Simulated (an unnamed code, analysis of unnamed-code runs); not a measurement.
# Charge state 0 of H_O in Al2O3 (R-3c)

One charge state (0) of a hydrogen on a lattice site in Al2O3 (R-3c), run in a cell of 80 host atoms with 1 O taken out and 1 H put in.

Main program and level: unnamed code; plane-wave PAW DFT, r2SCAN; relaxation and single points of a defect supercell.

## (1) Set-up

The cell holds 80 atoms: 32 Al, 47 O and 1 H. Cell: a = 10.260 Å, b = 10.260 Å, c = 10.260 Å, α = 55.3°, β = 55.3°, γ = 55.3°. It derives from Al2O3 (space group R-3c). Nearest the centre at fractional (0.528, 0.375, 0.722): H60 at 0.00 Å, Al52 at 1.86 Å, Al74 at 1.86 Å, Al13 at 1.97 Å, Al11 at 1.97 Å, O6 at 2.52 Å, O39 at 2.52 Å, O18 at 2.62 Å.

Coordinates:

```xyz
80
Lattice="4.7585 2.7473 8.6643 -4.7585 2.7473 8.6643 0.0000 -5.4947 8.6643" Properties=species:S:1:pos:R:3 pbc="T T T"
Al    0.0000    0.0000   11.0718
Al    0.0000    0.0000    4.5735
Al    0.0000    0.0000    8.4230
Al    0.0000    0.0000    1.9247
O    -0.9215    1.3737    7.5813
O     0.7289    1.4849    5.4152
O    -0.7289   -1.4849    7.5813
O     1.6504    0.1112    7.5813
O     0.9215   -1.3737    5.4152
O    -1.6504   -0.1112    5.4152
Al    0.0000   -2.7473   15.4039
Al    0.0000   -2.7473    8.9057
Al    0.0000   -2.7473   12.7552
Al    0.0000   -2.7473    6.2569
O    -0.9215   -1.3737   11.9135
O     0.7289   -1.2625    9.7474
O    -0.7289   -4.2322   11.9135
O     1.6504   -2.6361   11.9135
O     0.9215   -4.1210    9.7474
O    -1.6504   -2.8586    9.7474
Al   -2.3793    1.3737   15.4039
Al   -2.3793    1.3737    8.9057
Al   -2.3793    1.3737   12.7552
Al   -2.3793    1.3737    6.2569
O    -3.3008    2.7473   11.9135
O    -1.6504    2.8586    9.7474
O    -3.1082   -0.1112   11.9135
O    -0.7289    1.4849   11.9135
O    -1.4578    0.0000    9.7474
O    -4.0297    1.2625    9.7474
Al   -2.3793   -1.3737   19.7361
Al   -2.3793   -1.3737   13.2379
Al   -2.3793   -1.3737   17.0873
Al   -2.3793   -1.3737   10.5891
O    -3.3008    0.0000   16.2456
O    -1.6504    0.1112   14.0795
O    -3.1082   -2.8586   16.2456
O    -0.7289   -1.2625   16.2456
O    -1.4578   -2.7473   14.0795
O    -4.0297   -1.4849   14.0795
Al    2.3793    1.3737   15.4039
Al    2.3793    1.3737    8.9057
Al    2.3793    1.3737   12.7552
Al    2.3793    1.3737    6.2569
O     1.4578    2.7473   11.9135
O     3.1082    2.8586    9.7474
O     1.6504   -0.1112   11.9135
O     4.0297    1.4849   11.9135
O     3.3008    0.0000    9.7474
O     0.7289    1.2625    9.7474
Al    2.3793   -1.3737   19.7361
Al    2.3793   -1.3737   13.2379
Al    2.3793   -1.3737   17.0873
Al    2.3793   -1.3737   10.5891
O     1.4578    0.0000   16.2456
O     3.1082    0.1112   14.0795
O     1.6504   -2.8586   16.2456
O     4.0297   -1.2625   16.2456
O     3.3008   -2.7473   14.0795
H     0.7289   -1.4849   14.0795
Al    0.0000    2.7473   19.7361
Al    0.0000    2.7473   13.2379
Al    0.0000    2.7473   17.0873
Al    0.0000    2.7473   10.5891
O    -0.9215    4.1210   16.2456
O     0.7289    4.2322   14.0795
O    -0.7289    1.2625   16.2456
O     1.6504    2.8586   16.2456
O     0.9215    1.3737   14.0795
O    -1.6504    2.6361   14.0795
Al    0.0000    0.0000   24.0683
Al    0.0000    0.0000   17.5700
Al    0.0000    0.0000   21.4195
Al    0.0000    0.0000   14.9212
O    -0.9215    1.3737   20.5778
O     0.7289    1.4849   18.4117
O    -0.7289   -1.4849   20.5778
O     1.6504    0.1112   20.5778
O     0.9215   -1.3737   18.4117
O    -1.6504   -0.1112   18.4117
```

Screening for the image-charge correction: ε∞ = (3.26, 3.26, 3.22), ε0 = (9.13, 9.13, 11.02), computed on the host (DFPT, PBEsol, on the LDA cell), and a cell off the functional's own equilibrium shifts the ionic part.

The cell's shortest repeat is 9.5 Å.

The total moment is held at 1 μB.

## (2) Relaxation, r2SCAN

Each atom starts 0.05 Å or so off its site in a random direction: a symmetric start keeps its symmetry, and would miss off-centre moves and Jahn–Teller distortions. Forces are taken at the zone centre alone. The electron count is odd, so at least one spin is unpaired; this run locks the moment at 1 μB.

Input file q0_M1.relax_smeared/input.yaml:

```yaml
crystal:
  lattice:
    - [2.3792723, 1.37367352, 4.33216859]
    - [-2.3792723, 1.37367352, 4.33216859]
    - [0.0, -2.74734699, 4.3321686]
  atoms:
    - { symbol: Al, position: [0.85190335, 0.85190335, 0.85190335] }
    - { symbol: Al, position: [0.35190335, 0.35190335, 0.35190335] }
    - { symbol: Al, position: [0.64809665, 0.64809665, 0.64809665] }
    - { symbol: Al, position: [0.14809665, 0.14809665, 0.14809665] }
    - { symbol: O, position: [0.5563484, 0.9436516, 0.25] }
    - { symbol: O, position: [0.75, 0.4436516, 0.0563484] }
    - { symbol: O, position: [0.25, 0.5563484, 0.9436516] }
    - { symbol: O, position: [0.9436516, 0.25, 0.5563484] }
    - { symbol: O, position: [0.4436516, 0.0563484, 0.75] }
    - { symbol: O, position: [0.0563484, 0.75, 0.4436516] }
  supercell: [2, 2, 2]
  defects: [{ substitution: { at: 59, symbol: H } }]
basis:
  ecutwfc: 500
  xc_grid: 2
hamiltonian:
  xc: r2scan
kpoints:
  mp_grid: { grid: [1, 1, 1] }
magnetization:
  spin_polarized: true
  initial_magnetization: 1
  spin_locking: { lock_magnetization: hard }
scf:
  occupations: { method: fermi_dirac, width: 0.01 }
  max_iter: 100
output:
  forces: true
  charged_corrections: { epsilon: [3.26, 3.26, 3.22], static_epsilon: [9.13, 9.13, 11.02] }
relax:
  f_tol: 0.01
  max_steps: 80
  random_displacement: { amplitude: 0.05, seed: 8853 }
checkpoint:
  write: "../q0_M1.relax_smeared.run"
  compress: false
  write_wavefunctions: true
  write_every: 100000
```

Launch:

```console
dft run input.yaml --threads 4 --pin off --max-ram 14131MiB --backend cpu --events-out ev --progress --plain --runs-dir out
```

Numbers of over 12 decimals in the logs are rounded to 6 here.

Output:

```text
[... repeated set-up lines and file paths are left out, and long positions are rounded to six places ...]
Warning: This run holds its total moment fixed (magnetization.spin_locking.lock_magnetization: hard) and mixes its density by anderson or broyden (scf.mixing.algorithm, typed or taken by auto). [...]
Engine: dft, aarch64-unknown-linux-gnu
Pseudopotentials: kind: paw
Pseudopotential: Al, paw, valence charge 3, recommended cutoff 500 eV (meta_gga), Al.paw
Pseudopotential: O, paw, valence charge 6, recommended cutoff 500 eV (meta_gga), O.paw
Pseudopotential: H, paw, valence charge 1, recommended cutoff 500 eV (meta_gga), H.paw
Functional definition: r2SCAN
  parameter k0 = 0.174
  parameter k1 = 0.065
  parameter a1 = 4.9479
  exchange = r2scan_x(k0 = k0, k1 = k1, a1 = a1)
  correlation = r2scan_c
Crystal: 80 atoms, lattice volume = 679.633 Å³
Basis set: ecut = 500 eV, 17281 PW (Γ), exchange–correlation on 150×150×150 points (8 copies of the dense FFT grid, shifted against one another)
Bands: 270, of which v1, the nominal top of the filled ones, is band 190 counted from 1 (189 counted from 0)
Symmetry: 1 space group operations
k-points: 1
Non-local potential: Al, projectors of the file, l = 0: 2, l = 1: 2, l = 2: 1
Non-local potential: O, projectors of the file, l = 0: 2, l = 1: 2, l = 2: 1
Non-local potential: H, projectors of the file, l = 0: 2, l = 1: 1
PAW form: soft (Blöchl's): semilocal exchange-correlation on the pseudo side does not see the compensation charge
PAW frozen core: Al, regenerated for the run's functional (the file was generated under x = pbe(κ = 0.804, μ = 0.219515), c = pbe(β = 0.066725))
PAW frozen core: O, regenerated for the run's functional (the file was generated under x = pbe(κ = 0.804, μ = 0.219515), c = pbe(β = 0.066725))
PAW one-centre angular grid: Al, 302 points (default); XC on 160 Gauss nodes
PAW one-centre angular grid: O, 302 points (default); XC on 160 Gauss nodes
PAW one-centre angular grid: H, 302 points (default); XC on 160 Gauss nodes
Initial density: superposition of atomic densities (chi_scale 0.1, normalization cell, long waves kept (reshape's long-wave potential 0.26 eV rms))
Starting moments: Σ|m| = 1 μB on 80 of 80 sites
Initial wavefunctions: pseudopotential atomic-orbital guess
Functional: x = r2scan, c = r2scan; τ floored in thin density (d = 2e-4 eV/Å³)
SCF iter   1: F=—  HF=-44179.186948 eV  |F-HF|=—  |Δ(HF+E_count)|=         —  Δρ=6.40e-2 (↑6.33e-2 ↓6.40e-2)  dr2=1.07e2  dr2_τ=3.62e0  dr2_m=1.17e-1  M=1.000 μB ∫|m|=1.019 μB  β_m=1.20  ethr=3.10e-3  ⟨swp⟩=6.0  Hψ=2328  notcnv=0  defer=114
preconditioner: auto → Resta (q_TF=auto, 2.475 Å⁻¹)  ε∞=3.0  [insulator: Δε(μ)=0.488 eV  Ē_g=19.583 eV  σ=0.010 eV  W_gap=1.00  n_scr=174 (ndim 8)  ℏωp=27.7 eV  f_vac=0.000  D(μ)=0.00/eV (n_scr^D=0)  ε∞_Penn≈3.0]
spin=Collinear: Resta preconditioning applied to the charge; magnetization (m = ρ↑ − ρ↓) channel mixes plain (no charge-response kernel on spin).
SCF iter   2: F=—  HF=-44164.324007 eV  |F-HF|=—  |Δ(HF+E_count)|=    1.49e1  Δρ=3.32e-2 (↑3.32e-2 ↓3.32e-2)  dr2=3.07e1  dr2_τ=3.30e-1  dr2_m=3.99e-3  M=1.000 μB ∫|m|=1.128 μB  β_m=1.20  ethr=3.10e-3  ⟨swp⟩=3.0  Hψ=1013  notcnv=0  defer=152  κ⁻¹=1.0e0(r=1)
SCF iter   3: F=—  HF=-44163.461675 eV  |F-HF|=—  |Δ(HF+E_count)|=   8.62e-1  Δρ=1.76e-2 (↑1.75e-2 ↓1.76e-2)  dr2=4.65e0  dr2_τ=8.94e-2  dr2_m=2.66e-3  M=1.000 μB ∫|m|=1.168 μB  β_m=1.20  ethr=3.10e-3  ⟨swp⟩=3.0  Hψ=871  notcnv=0  defer=152  κ⁻¹=6.2e-2(r=2)
SCF iter   4: F=—  HF=-44163.488078 eV  |F-HF|=—  |Δ(HF+E_count)|=   2.64e-2  Δρ=1.10e-2 (↑1.10e-2 ↓1.10e-2)  dr2=1.43e0  dr2_τ=4.23e-2  dr2_m=8.04e-4  M=1.000 μB ∫|m|=1.168 μB  β_m=1.20  ethr=1.23e-3  ⟨swp⟩=2.5  Hψ=517  notcnv=0  defer=152  κ⁻¹=9.2e-3(r=3)
SCF iter   5: F=—  HF=-44163.458231 eV  |F-HF|=—  |Δ(HF+E_count)|=   2.98e-2  Δρ=1.46e-3 (↑1.46e-3 ↓1.34e-3)  dr2=2.87e-2  dr2_τ=1.02e-3  dr2_m=7.08e-4  M=1.000 μB ∫|m|=1.132 μB  β_m=1.20  ethr=3.77e-4  ⟨swp⟩=3.0  Hψ=802  notcnv=0  defer=152  κ⁻¹=2.3e-4(r=4)
SCF iter   6: F=—  HF=-44163.461404 eV  |F-HF|=—  |Δ(HF+E_count)|=   3.17e-3  Δρ=9.20e-4 (↑9.19e-4 ↓9.20e-4)  dr2=1.31e-2  dr2_τ=4.19e-4  dr2_m=2.39e-5  M=1.000 μB ∫|m|=1.117 μB  β_m=1.20  ethr=7.58e-6  ⟨swp⟩=2.5  Hψ=566  notcnv=0  defer=152  κ⁻¹=6.7e-5(r=5)
SCF iter   7: F=—  HF=-44163.462725 eV  |F-HF|=—  |Δ(HF+E_count)|=   1.32e-3  Δρ=2.53e-4 (↑2.52e-4 ↓2.53e-4)  dr2=7.33e-4  dr2_τ=2.40e-5  dr2_m=5.51e-5  M=1.000 μB ∫|m|=1.115 μB  β_m=1.20  ethr=3.45e-6  ⟨swp⟩=3.0  Hψ=687  notcnv=0  defer=152  κ⁻¹=1.1e-5(r=6)
SCF iter   8: F=—  HF=-44163.463647 eV  |F-HF|=—  |Δ(HF+E_count)|=   9.23e-4  Δρ=1.50e-4 (↑1.50e-4 ↓1.08e-4)  dr2=3.67e-4  dr2_τ=5.71e-6  dr2_m=1.71e-5  M=1.000 μB ∫|m|=1.114 μB  β_m=1.20  ethr=1.93e-7  ⟨swp⟩=2.5  Hψ=794  notcnv=0  defer=152  κ⁻¹=3.8e-6(r=7)
SCF iter   9: F=—  HF=-44163.463748 eV  |F-HF|=—  |Δ(HF+E_count)|=   1.01e-4  Δρ=1.32e-4 (↑1.32e-4 ↓9.20e-5)  dr2=3.20e-4  dr2_τ=3.59e-6  dr2_m=8.17e-6  M=1.000 μB ∫|m|=1.113 μB  β_m=1.20  ethr=9.70e-8  ⟨swp⟩=2.0  Hψ=677  notcnv=0  defer=152  κ⁻¹=2.7e-7(r=8)
SCF iter  10: F=—  HF=-44163.463779 eV  |F-HF|=—  |Δ(HF+E_count)|=   3.07e-5  Δρ=9.07e-5 (↑9.07e-5 ↓7.60e-5)  dr2=1.64e-4  dr2_τ=2.20e-6  dr2_m=1.44e-6  M=1.000 μB ∫|m|=1.113 μB  β_m=1.20  ethr=8.45e-8  ⟨swp⟩=2.0  Hψ=677  notcnv=0  defer=152  κ⁻¹=4.3e-7(r=8)
SCF iter  11: F=—  HF=-44163.463786 eV  |F-HF|=—  |Δ(HF+E_count)|=   7.32e-6  Δρ=2.70e-5 (↑2.68e-5 ↓2.70e-5)  dr2=1.21e-5  dr2_τ=2.41e-7  dr2_m=9.94e-7  M=1.000 μB ∫|m|=1.113 μB  β_m=1.20  ethr=4.33e-8  ⟨swp⟩=2.5  Hψ=685  notcnv=0  defer=152  κ⁻¹=1.3e-6(r=8)
SCF iter  12: F=—  HF=-44163.463797 eV  |F-HF|=—  |Δ(HF+E_count)|=   1.05e-5  Δρ=1.74e-5 (↑1.74e-5 ↓1.04e-5)  dr2=4.54e-6  dr2_τ=4.85e-8  dr2_m=3.77e-7  M=1.000 μB ∫|m|=1.113 μB  β_m=1.20  ethr=6.60e-10  ⟨swp⟩=4.0  Hψ=1586  notcnv=0  κ⁻¹=9.2e-7(r=8)
SCF iter  13: F=—  HF=-44163.463798 eV  |F-HF|=—  |Δ(HF+E_count)|=   1.75e-6  Δρ=9.77e-6 (↑9.77e-6 ↓7.20e-6)  dr2=1.70e-6  dr2_τ=1.96e-8  dr2_m=1.05e-7  M=1.000 μB ∫|m|=1.113 μB  β_m=1.20  ethr=6.60e-10  ⟨swp⟩=4.0  Hψ=1478  notcnv=0  κ⁻¹=3.4e-5(r=8)
SCF iter  14: F=—  HF=-44163.463799 eV  |F-HF|=—  |Δ(HF+E_count)|=   3.86e-7  Δρ=3.84e-6 (↑3.84e-6 ↓2.95e-6)  dr2=2.07e-7  dr2_τ=4.76e-9  dr2_m=1.49e-8  M=1.000 μB ∫|m|=1.113 μB  β_m=1.20  ethr=4.49e-10  ⟨swp⟩=3.5  Hψ=1213  notcnv=0  κ⁻¹=1.5e-5(r=8)
SCF iter  15: F=-44163.463799 eV  HF=-44163.463799 eV  |F-HF|=1.42e-8  |Δ(HF+E_count)|=   1.42e-7  Δρ=1.82e-6 (↑1.82e-6 ↓1.73e-6)  dr2=5.03e-8  dr2_τ=1.54e-9  dr2_m=1.25e-9  M=1.000 μB ∫|m|=1.113 μB  ethr=5.45e-11  ⟨swp⟩=3.0  Hψ=1194  notcnv=0
[...]
relax step   7: F+E_penalty+E_count = -44165.95660635 eV  Δ(F+E_penalty+E_count) = -1.980e-3 eV  max|allowed force component| = 4.335e-1 eV/Å  Δτ_max = 0.1950 Å  (7 SCF iters, dr2 threshold 1.00e-4 eV, accepted)
relax step   8: F+E_penalty+E_count = -44165.98157947 eV  Δ(F+E_penalty+E_count) = -2.497e-2 eV  max|allowed force component| = 2.070e-1 eV/Å  Δτ_max = 0.0942 Å  (7 SCF iters, dr2 threshold 1.00e-4 eV, accepted)
relax step   9: F+E_penalty+E_count = -44165.99606375 eV  Δ(F+E_penalty+E_count) = -1.448e-2 eV  max|allowed force component| = 1.308e-1 eV/Å  Δτ_max = 0.0259 Å  (7 SCF iters, dr2 threshold 9.78e-6 eV, accepted)
relax step  10: F+E_penalty+E_count = -44165.99877061 eV  Δ(F+E_penalty+E_count) = -2.707e-3 eV  max|allowed force component| = 7.142e-2 eV/Å  Δτ_max = 0.0164 Å  (7 SCF iters, dr2 threshold 3.90e-6 eV, accepted)
relax step  11: F+E_penalty+E_count = -44166.00042819 eV  Δ(F+E_penalty+E_count) = -1.658e-3 eV  max|allowed force component| = 1.110e-2 eV/Å  Δτ_max = 0.0071 Å  (6 SCF iters, dr2 threshold 1.52e-6 eV, accepted)
SCF iter   1: F=—  HF=-44166.000459 eV  |F-HF|=—  |Δ(HF+E_count)|=         —  Δρ=2.31e-5 (↑2.31e-5 ↓2.23e-5)  dr2=1.53e-5  dr2_τ=2.92e-5  dr2_m=1.47e-7  M=1.000 μB ∫|m|=1.093 μB  β_m=1.20  ethr=2.58e-8  ⟨swp⟩=4.0  Hψ=1264  notcnv=0  defer=152
SCF iter   2: F=—  HF=-44166.000459 eV  |F-HF|=—  |Δ(HF+E_count)|=   8.50e-8  Δρ=1.65e-5 (↑1.63e-5 ↓1.65e-5)  dr2=8.04e-6  dr2_τ=3.96e-8  dr2_m=2.58e-9  M=1.000 μB ∫|m|=1.093 μB  β_m=1.20  ethr=4.04e-9  ⟨swp⟩=2.0  Hψ=895  notcnv=0  defer=152  κ⁻¹=1.0e0(r=1)
SCF iter   3: F=—  HF=-44166.000457 eV  |F-HF|=—  |Δ(HF+E_count)|=   1.93e-6  Δρ=7.16e-6 (↑7.16e-6 ↓7.09e-6)  dr2=1.34e-6  dr2_τ=1.58e-8  dr2_m=3.04e-9  M=1.000 μB ∫|m|=1.093 μB  β_m=1.20  ethr=2.12e-9  ⟨swp⟩=2.0  Hψ=611  notcnv=0  defer=152  κ⁻¹=9.4e-2(r=2)
SCF iter   4: F=—  HF=-44166.000457 eV  |F-HF|=—  |Δ(HF+E_count)|=   9.69e-8  Δρ=2.87e-6 (↑2.84e-6 ↓2.87e-6)  dr2=1.21e-7  dr2_τ=2.29e-9  dr2_m=6.66e-10  M=1.000 μB ∫|m|=1.093 μB  β_m=1.20  ethr=3.53e-10  ⟨swp⟩=2.0  Hψ=679  notcnv=0  defer=152  κ⁻¹=1.3e-3(r=3)
SCF iter   5: F=-44166.000457 eV  HF=-44166.000457 eV  |F-HF|=3.33e-9  |Δ(HF+E_count)|=   2.10e-8  Δρ=1.36e-6 (↑1.35e-6 ↓1.36e-6)  dr2=2.91e-8  dr2_τ=5.51e-10  dr2_m=2.06e-10  M=1.000 μB ∫|m|=1.093 μB  ethr=2.64e-11  ⟨swp⟩=3.5  Hψ=1211  notcnv=0
SCF 12 converged in 5 iterations: F = -44166.000457 eV  dr2 = 2.91e-8
relax step  12: F+E_penalty+E_count = -44166.00045680 eV  Δ(F+E_penalty+E_count) = -2.861e-5 eV  max|allowed force component| = 4.639e-3 eV/Å  Δτ_max = 0.0007 Å  (5 SCF iters, accepted)
NSCF: frozen V_eff on 1 k-points
the band table was solved once a step of the walk had ended and its energy, with any forces and stress, was formed, with the checks that follow a solve (2498 applications of the Hamiltonian). They found nothing against the state; [...]
iter 1 solved again at ethr=7.69e-12 eV; its pass at ethr=3.10e-3 eV (dr2=2.92e-8 eV) is discarded
SCF iter   1: F=—  HF=-44166.000457 eV  |F-HF|=—  |Δ(HF+E_count)|=         —  Δρ=1.36e-6 (↑1.35e-6 ↓1.36e-6)  dr2=2.91e-8  dr2_τ=5.51e-10  dr2_m=2.06e-10  M=1.000 μB ∫|m|=1.093 μB  β_m=1.20  ethr=7.69e-12  ⟨swp⟩=1.0  Hψ=1502  notcnv=0
SCF iter   2: F=-44166.000457 eV  HF=-44166.000457 eV  |F-HF|=2.78e-9  |Δ(HF+E_count)|=   3.06e-9  Δρ=9.96e-7 (↑9.88e-7 ↓9.96e-7)  dr2=1.60e-8  dr2_τ=2.75e-10  dr2_m=1.27e-11  M=1.000 μB ∫|m|=1.093 μB  ethr=7.69e-12  ⟨swp⟩=2.5  Hψ=928  notcnv=0
SCF 13 converged in 2 iterations: F = -44166.000457 eV  dr2 = 1.60e-8
NSCF: frozen V_eff on 1 k-points
the band table was solved once a step of the walk had ended and its energy, with any forces and stress, was formed, with the checks that follow a solve (1794 applications of the Hamiltonian). They found nothing against the state; [...]
SCF converged after 2 iterations
Stability not checked: this state was not tested for a lower state beside it, because the mixer in use, unlike msr1, does not test its closes by its own steps (another_mixer; see scf.mixing.algorithm and scf.lower_state_search)
Magnetization: 1.0000 μB (190.0000 up, 189.0000 down)
Absolute magnetization: 1.1000 μB (∫|ρ↑−ρ↓|, with the PAW one-centre terms)
Spin contamination: 0.0046 ħ² per cell (⟨S²⟩ above its minimum at these occupations)
Per-site moments (μB) at R_I (Å): [(-3.957972856599655e-5, 0.760965), (0.000699759, 0.763204), (9.169132517863158e-5, 0.764698), [... 77 left out ...]
Free energy (F): -44166.000457 eV
Harris-Foulkes:  -44166.000457 eV  (|F-HF|=2.78e-9)
Internal energy: -44166.000457 eV  (E = F + TS)
E sigma→0 (E₀):  -44166.000457 eV
Fermi energy:    13.527385 (↑ 13.626150, ↓ 10.821700) eV
--- Per-component energies (eV) ---
  E_band       = 250.434636
  E_kinetic    = 9383.560695
  E_local      = -15913.406591  (includes V_loc(G=0)·N_el)
  E_nonlocal   = 2503.668108
  E_hartree    = 5967.413304
  E_xc         = -4746.846856
  E_vxc        = -6138.325524  (∫ρ·V_xc dr)
  E_paw        = -22694.618226  (= ΣΔE_a)
  E_vpaw       = -1891.333660  (= ΣTr[D̂ρ^β])
  E_aug_tail   = 0.048134  (compensation charges beyond the density's cutoff)
  E_vtau       = 371.396792  (kinetic-family band-sum trace: ∫τ·v_τ [+ j·A + Jᵃ·Aᵃ] dr)
  E_ewald      = -18662.394344
  E_core_change = -3.424680  (= ΣΔE_core)
  E_smearing   = -0.000000  (= −TS)
  E_closure    = -0.000000  (closes the sum)
  Σ components = -44166.000457   (vs F -44166.000457, Δ=0.00e0)
--- Forces (eV/Å), atoms counted from 1 ---
  atom   1  Al    -0.00052308     0.00034341    -0.00012204
  atom   2  Al     0.00119345     0.00023462     0.00007216
  [... 3 atoms left out ...]
  atom   6  O     -0.00129773     0.00056491     0.00067593
  [... 4 atoms left out ...]
  atom  11  Al     0.00184129    -0.00157286     0.00053138
  [... 1 atom left out ...]
  atom  13  Al    -0.00092382     0.00033622    -0.00276700
  [... 4 atoms left out ...]
  atom  18  O     -0.00141155     0.00116269     0.00224894
  [... 19 atoms left out ...]
  atom  38  O      0.00246989    -0.00069391    -0.00265691
  atom  39  O      0.00126110    -0.00143518     0.00105999
  [... 12 atoms left out ...]
  atom  52  Al    -0.00008155    -0.00014172     0.00145310
  [... 4 atoms left out ...]
  atom  57  O     -0.00051416     0.00074297    -0.00027437
  [... 2 atoms left out ...]
  atom  60  H      0.00171804     0.00169248     0.00118390
  [... 13 atoms left out ...]
  atom  74  Al    -0.00095560     0.00046174    -0.00466590
  [... 6 atoms left out ...]
  max |Σ_I F_I| component: 2.03e-3 eV/Å
--- Band table (eV) ---
  k-point 0 ↑: bands = ["-12.9252", "-11.9681", "-11.9500", "-11.8506", [... 262 left out ...] "21.3814", "21.4246", "21.4432", "21.4548"]
  k-point 0 ↓: bands = ["-12.9182", "-11.9596", "-11.9428", "-11.8450", [... 262 left out ...] "21.4161", "21.4485", "21.4666", "21.5520"]
--- Relaxed structure (12 steps of the walk, 12 accepted, 0 SCFs on fresh bases) ---
  F+E_penalty+E_count = -44166.00045680 eV   max|allowed force component| = 4.639e-3 eV/Å
  atoms:
    - { symbol: Al, position: [0.426379, 0.424193, 0.426421] }
    - { symbol: Al, position: [0.175461, 0.175996, 0.175259] }
    [... 3 atoms left out ...]
    - { symbol: O, position: [0.376609, 0.222736, 0.024094] }
    [... 4 atoms left out ...]
    - { symbol: Al, position: [0.424808, 0.435272, 0.921840] }
    [... 1 atom left out ...]
    - { symbol: Al, position: [0.329718, 0.310463, 0.824372] }
    [... 4 atoms left out ...]
    - { symbol: O, position: [0.466330, 0.112417, 0.779772] }
    [... 19 atoms left out ...]
    - { symbol: O, position: [0.471067, 0.633020, 0.780892] }
    - { symbol: O, position: [0.227954, 0.525181, 0.872559] }
    [... 12 atoms left out ...]
    - { symbol: Al, position: [0.673178, 0.166972, 0.679450] }
    [... 4 atoms left out ...]
    - { symbol: O, position: [0.624074, 0.280412, 0.965900] }
    [... 2 atoms left out ...]
    - { symbol: H, position: [0.526670, 0.418404, 0.716116] }
    [... 13 atoms left out ...]
    - { symbol: Al, position: [0.574395, 0.588002, 0.570165] }
    [... 6 atoms left out ...]
```

Run time: 4.1 min. Hardware: 4 threads of Arm Neoverse V1, shared host; peak memory 1.9 GiB.

Step by step:

| step | energy less that of the first step (eV) | largest force component (eV/Å) |
| --- | --- | --- |
| 1 | 0.0000 | 1.5273 |
| 2 | -1.4848 | 1.0461 |
| 3 | -2.2232 | 1.0579 |
| 4 | -2.3603 | 0.4602 |
| 5 | -2.3971 | 0.3833 |
| 6 | -2.4908 | 0.4189 |
| 7 | -2.4928 | 0.4335 |
| 8 | -2.5178 | 0.2070 |
| 9 | -2.5323 | 0.1308 |
| 10 | -2.5350 | 0.0714 |
| 11 | -2.5366 | 0.0111 |
| 12 | -2.5367 | 0.0046 |

The atoms that moved most (Å, from the sites as typed, ahead of the random displacement, the mean shift of all atoms taken out):

| atom | dx | dy | dz | length |
| --- | --- | --- | --- | --- |
| H60 | -0.214 | 0.149 | 0.318 | 0.411 |
| O18 | 0.033 | -0.056 | -0.138 | 0.153 |
| Al74 | -0.065 | 0.063 | 0.095 | 0.131 |
| Al13 | 0.091 | -0.021 | -0.061 | 0.112 |
| O38 | -0.042 | 0.007 | 0.091 | 0.100 |
| Al52 | 0.029 | -0.049 | -0.067 | 0.088 |
| Al11 | -0.050 | 0.048 | 0.040 | 0.080 |
| Al31 | 0.033 | -0.044 | -0.031 | 0.063 |

The largest force component ends at 0.0046 eV/Å, within the tolerance of 0.01 eV/Å. The energy fell by 2.54 eV, counted from the randomly displaced start.

Neighbours of H60 at the end:

| atom | distance (Å) |
| --- | --- |
| Al74 | 1.636 |
| Al11 | 1.809 |
| Al52 | 2.258 |
| Al13 | 2.266 |
| O38 | 2.328 |
| O39 | 2.396 |
| O55 | 2.495 |
| O57 | 2.597 |
| O36 | 2.645 |

(Part 1 of 2 ends here.)

[Logs are printed without paths, hosts, clocks, repeated set-up lines and the standing remarks that a program may print on its own settings, such as how far it seeks lower states.]

[Hosts, paths, dates, database ids (printed as entryN), source tags and the programs' standing remarks are cut or masked in the printed files.]

[A defect's name tells the site on which it was built; relaxed atoms can leave that site.]

[For some hosts the program warned that the k-mesh of the response run may be too coarse for force constants and the static dielectric constant; such warnings are not shown here.]
